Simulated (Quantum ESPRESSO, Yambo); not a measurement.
Planning a run of Yambo 5.3.0 on SnO2 (Cassiterite). The input:

```
HF_and_locXC
gw0
dyson
ppa
em1d
rim_cut
RandQpts= 1000000
RandGvec= 1 RL
EXXRLvcs= 84 Ry
VXCRLvcs= 336 Ry
Chimod= "HARTREE"
% BndsRnXp
 1 | 83 |
%
NGsBlkXp= 6.5 Ry
% LongDrXp
 1 | 1 | 1 |
%
% GbndRnge
 1 | 83 |
%
DysSolver= "n"
ExtendOut
PPAPntXp= 27.21138 eV
% QPkrange
 1 | 21 | 25 | 42 |
%
GfnQPdb= "E < ./gw2_fix/ndb.QP"
```

```sh
OMP_NUM_THREADS=1 mpirun -n 8 yambo -F gw3.in -J gw3,gw1_W -C gw3 > gw3.log
```

The stored states that it reads are on a 4×4×4 mesh. It takes space group P4_2/mnm (No. 136, tetragonal). The conventional cell has a = 4.738 Å, b = 4.738 Å, c = 3.187 Å, α = 90.00°, β = 90.00°, γ = 90.00°. Sn has 6 O at 2.05 to 2.06 Å nearest. O has 3 Sn at 2.05 to 2.06 Å nearest. Farther neighbours and most contacts between anions are not listed.

Q: How long will it take on 8 MPI ranks of Arm Neoverse V1, shared host, and how much memory?

It took 20 min; on shared hardware allow 9.9 min to 39 min. Peak host memory was 10 GiB.

The screening grows as filled bands × empty bands × pairs of k points, times the square of the screening basis for the matrix.

[Paths, hosts, dates, memory and timing lines, banners, echoed tables and standing remarks are left out of the program output.]

[Logs are printed without paths, hosts, clocks, repeated set-up lines and the standing remarks that a program may print on its own settings, such as how far it seeks lower states.]

[Runs of the session that timed out or met a known fault of the program may be left out.]

[Hosts, paths, dates, database ids (printed as entryN), source tags and the programs' standing remarks are cut or masked in the printed files.]

[This study's Quantum ESPRESSO runs used version 7.5.]
